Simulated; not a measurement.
# BP (F-43m): H_i (antibonding, by P), q = +1, part 2 of 2

Wanted: the geometry of H_i (antibonding, by P) at charge +1 in BP (F-43m), and the states that it brings. We take a cell of 54 host atoms with 1 H put in.

Plane-wave PAW DFT, r2SCAN and PBEsol; relaxation and single points of a defect supercell at fixed charge in a uniform background.

So far. Step 2 (Geometry, r2SCAN): Among the atoms that came to bonding distance: B17–H55 1.28 Å (from 2.01).

## 3. Single point

Level of this step: plane-wave PAW DFT, r2SCAN; single point of a charged defect supercell on the structure relaxed with r2SCAN; PAW set soft_1.

This run also reports how far each state near the gap is spread.

Input file qp1.point/input.yaml:

```yaml
crystal:
  checkpoint: "../qp1.relax.run"
  host: checkpoint
total_charge: 1
basis:
  ecutwfc: 500
  xc_grid: 2
hamiltonian:
  xc: r2scan
  pseudopotentials: { kind: paw, paw: { folder: soft_1 } }
kpoints:
  mp_grid: { grid: [2, 2, 2], shift: [0.5, 0.5, 0.5] }
scf:
  occupations: { method: fixed }
  max_iter: 60
output:
  forces: true
  eigenvalues: true
  charged_corrections:
    epsilon: 9.31
    static_epsilon: 9.42
    defect_position: [0.189277, 0.522611, 0.522611]
  eigenstates: { localisation: true }
  populations: true
  band_densities: [{ bands: [v1, v1] }, { bands: [c1, c1] }]
  write_density: true
  write_potential: true
  volumetric_format: npy
checkpoint:
  read: "../qp1.relax.run"
  write: "../qp1.point.run"
  compress: false
  write_wavefunctions: false
  write_every: 100000
```

The run is started by

```console
$ dft run input.yaml --threads 4 --pin off --max-ram 7536MiB --backend cpu --events-out ev --progress --plain --runs-dir out
```

Numbers of over 12 decimals in the logs are rounded to 6 here.

Output:

```text
[...]
crystal.checkpoint: the structure is that of <dir>, a `relax` run, at its step 13: its result, under r2scan at a charge of 1 e; 55 atoms read, 0 with a starting moment; crystal.structure_sha256 for this input is
[...]
Crystal: 55 atoms, lattice volume = 630.129 Å³
Basis set: ecut = 500 eV, 16049 PW (Γ), exchange–correlation on 144×144×144 points (8 copies of the dense FFT grid, shifted against one another)
Bands: 163, of which v1, the nominal top of the filled ones, is band 108 counted from 1 (107 counted from 0)
Symmetry: 1 space group operations
[...]
k-points: 4 of 8 (time reversal used)
[...]
SCF iter   1: F=—  HF=-24773.971931 eV  |F-HF|=—  |Δ(HF+E_count)|=         —  Δρ=8.86e-7  dr2=6.35e-9  dr2_τ=1.23e-10  ethr=9.31e-12  ⟨swp⟩=3.0  Hψ=1536  notcnv=0
[...]
SCF iter   2: F=-24773.971931 eV  HF=-24773.971931 eV  |F-HF|=4.91e-10  |Δ(HF+E_count)|=   1.04e-9  Δρ=4.35e-7  dr2=1.23e-9  dr2_τ=2.16e-11  ethr=2.94e-12  ⟨swp⟩=8.5  Hψ=3242  notcnv=0
SCF 1 converged in 2 iterations: F = -24773.971931 eV  dr2 = 1.23e-9
[...]
SCF converged after 2 iterations
Free energy (F): -24773.971931 eV
[...]
Internal energy: -24773.971931 eV  (E = F + TS)
E sigma→0 (E₀):  -24773.971931 eV
Fermi energy:    8.982961 eV
[...]
--- Forces (eV/Å), atoms counted from 1 ---
  atom   1  B     -0.00038472     0.00114470     0.00010283
  atom   2  P     -0.00053163     0.00031899    -0.00015723
  [... 1 atom left out ...]
  atom   4  P     -0.00274072    -0.00102310     0.00332007
  [... 3 atoms left out ...]
  atom   8  P      0.00252170    -0.00052162    -0.00089882
  [... 1 atom left out ...]
  atom  10  P      0.00411917     0.00536835     0.00908709
  atom  11  B      0.00040461    -0.00073265     0.00039579
  [... 3 atoms left out ...]
  atom  15  B     -0.00292160     0.00035868     0.00151275
  [... 1 atom left out ...]
  atom  17  B      0.00211385    -0.01337146    -0.01421940
  [... 11 atoms left out ...]
  atom  29  B     -0.00428606     0.00207929    -0.00276210
  [... 3 atoms left out ...]
  atom  33  B     -0.00021344    -0.00120777     0.00145802
  [... 12 atoms left out ...]
  atom  46  P     -0.00634754     0.00351655     0.00151099
  [... 8 atoms left out ...]
  atom  55  H      0.00341400    -0.01002993    -0.01265679
  max |Σ_I F_I| component: 7.28e-3 eV/Å
--- Charged-cell corrections in eV (Makov–Payne, q = +1.000 e, ε = 9.310 of the electrons, 9.420 with the ions) ---
[...]
E_corr1          = +0.260537  (monopole, q²α_M/2εL)
  F Makov-Payne    = n/a  (the rows are of the electrons' constant alone; dft place-levels tells what screens the charge)
[...]
--- Band table (eV) ---
[...]
[... further k-points left out ...]
--- Löwdin populations: 55 sites ---
  site symbol       q [e]
     0      B      3.6243
     1      P      4.2841
  [... 1 atom left out ...]
     3      P      4.2912
  [... 3 atoms left out ...]
     7      P      4.2927
  [... 1 atom left out ...]
     9      P      4.1591
    10      B      3.6271
  [... 3 atoms left out ...]
    14      B      3.6272
  [... 1 atom left out ...]
    16      B      3.4663
  [... 11 atoms left out ...]
    28      B      3.6416
  [... 3 atoms left out ...]
    32      B      3.6393
  [... 12 atoms left out ...]
    45      P      4.2635
  [... 8 atoms left out ...]
    54      H      0.9149
  spilling = 0.008290 (of n_electrons = 216.000000)
--- Band densities, each state counted as filled ---
  window                                       electrons  max residual (eV)  cut levels
  bands: [v1, v1]                               2.000000             3.4e-9           0
  bands: [c1, c1]                               2.000000             3.3e-5           0
```

It took 21 s on 4 threads of Arm Neoverse V2, shared host; peak memory 2.6 GiB.

States next to the filling edge at the first k-point, on the run's own zero (eigenstates.tsv). The participation number counts the atoms that a state is spread over, of 55; bands count from 0.

```csv
spin,band,energy (eV),occupation,participation,largest share on,share
both,102,7.712,2.00,47.7,B23,0.03
both,103,8.033,2.00,53.1,B1,0.02
both,104,8.040,2.00,53.1,B45,0.02
both,105,8.231,2.00,52.4,B45,0.03
both,106,8.981,2.00,52.9,B37,0.02
both,107,8.983,2.00,52.7,B37,0.02
both,108,10.245,0.00,13.1,P10,0.19
both,109,11.018,0.00,53.2,P10,0.03
both,110,11.131,0.00,53.7,P36,0.02
both,111,11.196,0.00,49.7,P38,0.03
both,112,11.400,0.00,49.8,B17,0.03
```

Under r2SCAN at the first k-point of a 2×2×2 shifted mesh, the highest filled state is spread over 53 of 55 atoms, and the lowest empty one, 1.26 eV above it, is spread over 13 of 55 atoms.

Löwdin populations of the atoms near the centre, and their excess over far atoms of the same element, which can also hold differences between inequivalent host sites (the log counts sites from 0):

```csv
atom,distance from the centre (Å),electrons,excess
H55,0.99,0.915,-
P10,1.55,4.159,-0.125
B29,2.06,3.642,0.016
B33,2.08,3.639,0.013
B17,2.20,3.466,-0.160
P4,2.20,4.291,0.007
P8,2.21,4.293,0.009
P46,2.28,4.264,-0.020
```

Smooth density of the highest filled band in the ab plane at fractional z = 0.523, through the centre, with atoms of P within 0.45 Å of it.

Values in units of 1e-2 Å⁻³, 13 rows by 16 columns, each cell a mean:
```
0.2 0.0 0.2 0.5 1.0 0.5 0.1 0.1 0.5 1.1 0.8 0.1 0.1 0.2 0.6 0.8
0.3 0.0 0.0 0.1 0.4 0.5 0.1 0.0 0.0 0.3 0.6 0.2 0.0 0.0 0.1 0.5
0.2 0.1 0.0 0.0 0.1 0.2 0.1 0.0 0.0 0.1 0.2 0.2 0.0 0.0 0.0 0.1
0.1 0.1 0.0 0.1 0.1 0.1 0.1 0.1 0.2 0.1 0.1 0.1 0.1 0.2 0.2 0.1
0.1 0.1 0.2 0.3 0.5 0.2 0.1 0.2 0.5 0.8 0.5 0.1 0.1 0.4 0.8 0.7
0.3 0.0 0.1 0.1 0.3 0.3 0.1 0.0 0.1 0.4 0.6 0.2 0.0 0.1 0.3 0.6
0.2 0.1 0.0 0.0 0.1 0.3 0.1 0.0 0.0 0.1 0.3 0.2 0.0 0.0 0.0 0.2
0.2 0.1 0.1 0.1 0.1 0.1 0.1 0.1 0.1 0.1 0.1 0.2 0.1 0.1 0.1 0.1
0.1 0.1 0.3 0.6 0.5 0.1 0.1 0.2 0.4 0.6 0.2 0.1 0.1 0.3 0.6 0.4
0.3 0.0 0.1 0.3 1.0 0.5 0.1 0.0 0.2 0.8 0.7 0.1 0.0 0.1 0.6 1.0
0.3 0.1 0.0 0.0 0.2 0.4 0.1 0.0 0.0 0.1 0.4 0.2 0.0 0.0 0.1 0.3
0.2 0.1 0.0 0.0 0.1 0.2 0.1 0.0 0.0 0.0 0.2 0.2 0.1 0.0 0.0 0.1
0.1 0.2 0.2 0.3 0.3 0.1 0.1 0.2 0.4 0.4 0.1 0.1 0.1 0.2 0.3 0.1
```
Columns run along a (9.6 Å), rows up along b (9.6 Å). Atoms in or near the plane, at fractional coordinates: P at (0.29, 0.57), P at (0.59, 0.25), P at (0.59, 0.58), P at (0.92, 0.92).

Smooth density of the lowest empty band in the ab plane at fractional z = 0.523, through the centre, with atoms of P within 0.45 Å of it.

Values in Å⁻³, 13 rows by 16 columns, each cell a mean:
```
0.00 0.00 0.00 0.00 0.00 0.00 0.00 0.00 0.00 0.00 0.00 0.00 0.00 0.00 0.00 0.00
0.00 0.00 0.00 0.00 0.00 0.00 0.00 0.00 0.00 0.00 0.00 0.00 0.00 0.00 0.00 0.00
0.01 0.01 0.00 0.00 0.00 0.00 0.00 0.00 0.00 0.00 0.00 0.00 0.00 0.00 0.00 0.00
0.01 0.01 0.01 0.03 0.01 0.00 0.00 0.00 0.01 0.00 0.00 0.00 0.00 0.00 0.00 0.00
0.01 0.01 0.01 0.07 0.04 0.01 0.02 0.01 0.01 0.01 0.00 0.00 0.01 0.01 0.00 0.00
0.00 0.00 0.01 0.04 0.05 0.06 0.13 0.06 0.02 0.00 0.00 0.00 0.01 0.01 0.01 0.00
0.00 0.00 0.00 0.01 0.01 0.02 0.09 0.08 0.03 0.01 0.00 0.00 0.00 0.00 0.01 0.00
0.00 0.00 0.00 0.00 0.00 0.00 0.01 0.02 0.02 0.01 0.00 0.00 0.00 0.00 0.00 0.00
0.00 0.00 0.00 0.00 0.00 0.00 0.00 0.00 0.00 0.00 0.00 0.00 0.00 0.00 0.00 0.00
0.00 0.00 0.00 0.00 0.00 0.00 0.00 0.00 0.01 0.01 0.00 0.00 0.00 0.00 0.00 0.00
0.00 0.00 0.00 0.00 0.00 0.00 0.00 0.00 0.00 0.01 0.00 0.00 0.00 0.00 0.00 0.00
0.00 0.00 0.00 0.00 0.00 0.00 0.00 0.00 0.00 0.00 0.00 0.00 0.00 0.00 0.00 0.00
0.00 0.00 0.00 0.00 0.00 0.00 0.00 0.00 0.00 0.00 0.00 0.00 0.00 0.01 0.00 0.00
```
Columns run along a (9.6 Å), rows up along b (9.6 Å). Atoms in or near the plane, at fractional coordinates: P at (0.29, 0.57), P at (0.59, 0.25), P at (0.59, 0.58), P at (0.92, 0.92).

Valence density in the ab plane at fractional z = 0.523, through the centre, with atoms of P within 0.45 Å of it. It is the smooth field of the valence electrons, not physical close to the nuclei.

Values in e/Å³, 13 rows by 16 columns, each cell a mean:
```
0.42 0.17 0.27 0.58 0.65 0.54 0.22 0.21 0.49 0.64 0.62 0.30 0.17 0.38 0.62 0.65
0.45 0.15 0.09 0.26 0.53 0.55 0.24 0.09 0.18 0.46 0.59 0.34 0.11 0.12 0.36 0.58
0.25 0.12 0.06 0.08 0.19 0.29 0.20 0.09 0.08 0.15 0.28 0.24 0.11 0.07 0.12 0.24
0.17 0.15 0.14 0.19 0.25 0.22 0.18 0.20 0.26 0.27 0.22 0.18 0.20 0.26 0.28 0.22
0.29 0.23 0.37 0.51 0.60 0.53 0.28 0.26 0.52 0.63 0.54 0.26 0.22 0.47 0.63 0.59
0.42 0.15 0.20 0.39 0.56 0.55 0.40 0.17 0.30 0.56 0.63 0.35 0.13 0.23 0.51 0.65
0.33 0.13 0.06 0.10 0.28 0.49 0.38 0.14 0.09 0.23 0.40 0.30 0.11 0.07 0.17 0.36
0.19 0.16 0.16 0.17 0.18 0.21 0.22 0.18 0.17 0.17 0.19 0.19 0.16 0.16 0.17 0.19
0.27 0.19 0.33 0.54 0.54 0.36 0.20 0.26 0.46 0.54 0.43 0.23 0.21 0.41 0.55 0.50
0.47 0.17 0.20 0.49 0.63 0.57 0.24 0.15 0.38 0.60 0.64 0.36 0.15 0.28 0.57 0.65
0.43 0.16 0.07 0.16 0.42 0.49 0.23 0.08 0.11 0.33 0.53 0.36 0.12 0.08 0.24 0.49
0.23 0.16 0.11 0.11 0.16 0.22 0.19 0.12 0.11 0.14 0.22 0.23 0.15 0.11 0.12 0.19
0.22 0.19 0.30 0.42 0.40 0.26 0.19 0.25 0.39 0.42 0.30 0.20 0.22 0.36 0.44 0.36
```
Columns run along a (9.6 Å), rows up along b (9.6 Å). Atoms in or near the plane, at fractional coordinates: P at (0.29, 0.57), P at (0.59, 0.25), P at (0.59, 0.58), P at (0.92, 0.92).

## 4. Single point on the relaxed structure, PBEsol

PBEsol on the same structure is run to see how far the result rests on the functional, though not on the errors that semilocal functionals share.

Input file qp1.pbesol/input.yaml:

```yaml
crystal:
  checkpoint: "../qp1.relax.run"
  host: checkpoint
total_charge: 1
basis:
  ecutwfc: 420
  xc_grid: 2
hamiltonian:
  xc: pbesol
  pseudopotentials: { kind: paw, paw: { folder: soft_1 }, xc_functional: pbe }
kpoints:
  mp_grid: { grid: [2, 2, 2], shift: [0.5, 0.5, 0.5] }
scf:
  occupations: { method: fermi_dirac, width: 0.01 }
  max_iter: 60
output:
  forces: true
  eigenvalues: true
  charged_corrections:
    epsilon: 9.31
    static_epsilon: 9.42
    defect_position: [0.189277, 0.522611, 0.522611]
checkpoint:
  write: "../qp1.pbesol.run"
  compress: false
  write_wavefunctions: false
  write_every: 100000
```

Output:

```text
[...]
Crystal: 55 atoms, lattice volume = 630.129 Å³
Basis set: ecut = 420 eV, 12339 PW (Γ), exchange–correlation on 144×144×144 points (8 copies of the dense FFT grid, shifted against one another)
Bands: 163, of which v1, the nominal top of the filled ones, is band 108 counted from 1 (107 counted from 0)
Symmetry: 1 space group operations
[...]
k-points: 4 of 8 (time reversal used)
[...]
SCF iter   1: F=—  HF=-24169.780843 eV  |F-HF|=—  |Δ(HF+E_count)|=         —  Δρ=9.09e-2  dr2=5.81e1  ethr=3.10e-3  ⟨swp⟩=7.0  Hψ=3320  notcnv=0  defer=46
[...]
SCF iter   5: F=—  HF=-24150.074370 eV  |F-HF|=—  |Δ(HF+E_count)|=   8.43e-3  Δρ=1.74e-4  dr2=3.41e-4  ethr=4.69e-6  ⟨swp⟩=3.0  Hψ=963  notcnv=0  defer=32
[...]
atom   1  B     -0.00006518     0.00081425     0.00001920
  atom   2  P     -0.00070943    -0.00109344    -0.00128036
  [... 1 atom left out ...]
  atom   4  P     -0.00819402    -0.00865342    -0.00397088
  [... 3 atoms left out ...]
  atom   8  P     -0.00199914    -0.00745467    -0.00853543
  [... 1 atom left out ...]
  atom  10  P     -0.04933670     0.27192294     0.25467040
  atom  11  B      0.00207324     0.00249241     0.01115947
  [... 3 atoms left out ...]
  atom  15  B     -0.00097313     0.01176168     0.00535129
  [... 1 atom left out ...]
  atom  17  B      0.09869395    -0.00346161    -0.01503189
  [... 11 atoms left out ...]
  atom  29  B      0.00732632    -0.01454148    -0.03972296
  [... 3 atoms left out ...]
  atom  33  B      0.01445018    -0.04013783    -0.01852805
  [... 12 atoms left out ...]
  atom  46  P     -0.04939327    -0.01896765    -0.02098105
  [... 8 atoms left out ...]
  atom  55  H     -0.11634090    -0.23619174    -0.20257012
  max |Σ_I F_I| component: 2.21e-5 eV/Å
[...]
E_corr1          = +0.260537  (monopole, q²α_M/2εL)
[...]
--- Band table (eV) ---
[...]
[... further k-points left out ...]
[key lines of the parts left out:]
SCF converged after 8 iterations
Free energy (F): -24150.074700 eV
Fermi energy:    9.495350 eV
```

The job ended after 17 s (4 threads; peak memory 2 GiB; 68 s of CPU time).

Under PBEsol at a 2×2×2 shifted mesh the largest force component on this structure is 0.27 eV/Å, so it isn't at rest in these settings. Filled and empty levels lie 1.01 eV apart, against 1.26 eV under r2SCAN at the same k-points.

From the caveats of place-levels on the r2SCAN run of this state at a 2×2×2 shifted mesh, each cut to its opening words:

- charge +1: it parts from the run at its places by a charge that spreads by about 2.4 Å along one vector (1.4 Å or more is wide), by its potential at epsilon 9.31, taken [...]

## 5. Outcome

* charge: +1
* total moment: none, the run has no spin polarisation
* energy gained in the first finished relaxation of this state as set up: 2.66 eV, from the start as set up
* largest displacement from the places given at the start (r2SCAN): 0.99 Å
* neighbours of H55 (r2SCAN): B 1.28, P 1.48, P 2.12, B 2.43, B 2.49, P 2.67, P 2.73 Å
* highest filled state at the first k-point: spread over 53 of 55 atoms
* lowest empty state at the first k-point: 1.26 eV above it, spread over 13 of 55 atoms

In words: At charge +1 the cell relaxes by 2.66 eV from its start (a figure that depends in part on that start) in its first finished relaxation; after the last one (r2SCAN) atoms stand up to 0.99 Å from the places given at the start; at the first k-point the highest filled state is spread over 53 of 55 atoms and the lowest empty one lies 1.26 eV above it. place-levels (r2SCAN) holds charge +1 at 0 μB, and puts (+1/0) at 0.90 eV (no change of the lowest state) above the valence top, with a gap of 1.41 eV. The energy fell by 2.658 eV from the randomly displaced start; against the sites as typed, H55 ends farthest off, by 0.99 Å, once the mean shift is taken out. H55 ends 0.99 Å from where it was put, so the defect's name tells the start alone. Against a neutral run at the same places, place-levels reads the difference in charge as wide (2.39 Å where it is widest against the cell, wide from 1.36 Å); the carrier so read can be that of either run. Limits: r2SCAN makes the gap too small and tends to spread out bound carriers.

[Logs are printed without paths, hosts, clocks, repeated set-up lines and the standing remarks that a program may print on its own settings, such as how far it seeks lower states.]

[Hosts, paths, dates, database ids (printed as entryN), source tags and the programs' standing remarks are cut or masked in the printed files.]

[A defect's name tells the site on which it was built; relaxed atoms can leave that site.]

[For some hosts the program warned that the k-mesh of the response run may be too coarse for force constants and the static dielectric constant; such warnings are not shown here.]
